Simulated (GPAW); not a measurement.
An input for GPAW 26.7.0 (AgBr (Fm-3m)):

```python
import json
import numpy as np
from gpaw.mpi import world
from gpaw.response.g0w0 import G0W0

gw = G0W0('full.gpw',
    filename='gw',
    kpts=[0, 15],
    bands=(10, 14),
    ecut=105,
    nbands=115,
    integrate_gamma='WS',
    ppa=True,
    xc='rALDA',
    fxc_mode='GWG')
gw.calculate()
res = {mode: {k: v for k, v in r.items() if k != 'sigma_eskwn'}
       for mode, r in gw.all_results.items()}

if world.rank == 0:
    with open('result.json', 'w') as f:
        json.dump(res, f, default=lambda x: x.tolist())
```

The database entry behind the starting cell differs from later determinations by our own check (about 0.6 % short of the room-temperature cell), so it need not match the best structure at ambient conditions.

```sh
mpirun -n 4 gpaw python run.py
```

The stored states that it reads are on a 6×6×6 mesh. The structure is cubic, space group Fm-3m (No. 225). Conventional cell: a = 5.740 Å, b = 5.740 Å, c = 5.740 Å, α = 90.00°, β = 90.00°, γ = 90.00°. Nearest to Ag lie 6 Br at 2.87 Å. Br has 6 Ag at 2.87 Å nearest. Farther neighbours and most contacts between anions are not listed.

Question: How long will it take on 4 MPI ranks of Arm Neoverse V1, shared host, and how much memory?

It took 2.7 min; on shared hardware allow 80 s to 5.3 min. Peak host memory was 2.1 GiB.

The screening grows as filled bands × empty bands × pairs of k points, times the square of the screening basis for the matrix.

[Paths, hosts, dates, memory and timing lines, banners, echoed tables and standing remarks are left out of the program output.]

[Logs are printed without paths, hosts, clocks, repeated set-up lines and the standing remarks that a program may print on its own settings, such as how far it seeks lower states.]

[Runs of the session that timed out or met a known fault of the program may be left out.]

[Hosts, paths, dates, database ids (printed as entryN), source tags and the programs' standing remarks are cut or masked in the printed files.]
